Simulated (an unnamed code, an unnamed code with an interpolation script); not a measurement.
Rows from a G0W0 calculation on GeS (Pnma) (unnamed code; G0W0 on PBEsol, plane waves, PAW; PAW set soft_1; 2×4×4 mesh, 685 empty bands, screening to 150 eV, PAW set soft_1 files), in eV. Spin-orbit coupling is left out.

| row | k | band | start | Σx | Σc at the solution | Vxc |
| --- | --- | --- | --- | --- | --- | --- |
| A | Γ | v3 | 6.589 | -16.530 | 1.398 | -14.663 |
| B | Γ | c3 | 10.130 | -7.869 | -4.421 | -12.463 |
| C | Γ | v1 | 7.449 | -16.906 | 1.036 | -15.453 |
| D | Γ | c2 | 9.933 | -7.768 | -4.192 | -12.082 |
| E | Γ | v2 | 6.601 | -16.638 | 1.606 | -14.551 |
| F | Γ | c1 | 8.500 | -8.528 | -3.679 | -12.315 |

Q: Work out each quasiparticle level and how far it moved.

The quasiparticle equation reads E = start + Σx + Σc(E) − Vxc.

| row | E (eV) | shift (eV) |
| --- | --- | --- |
| A | 6.120 | −0.469 |
| B | 10.303 | +0.173 |
| C | 7.032 | −0.417 |
| D | 10.055 | +0.122 |
| E | 6.120 | −0.481 |
| F | 8.607 | +0.108 |

The gap over the computed points goes from 1.05 eV to 1.57 eV.

Limits: not at the basis limit; no spin-orbit coupling; coarse k mesh.

Cost of the run (unnamed code, G0W0, PBEsol, GeS, 8 atoms, k-mesh 2×4×4, cutoff 420 eV, 685 empty bands, screening cutoff 150 eV, contour deformation): 1.8 min of wall time on 1 × NVIDIA H100 80GB HBM3 (shared by up to 6 runs) with 3 threads of AMD EPYC 7R13 (Zen 3), shared host.

[Runs of the session that timed out or met a known fault of the program may be left out.]

[Hosts, paths, dates, database ids (printed as entryN), source tags and the programs' standing remarks are cut or masked in the printed files.]
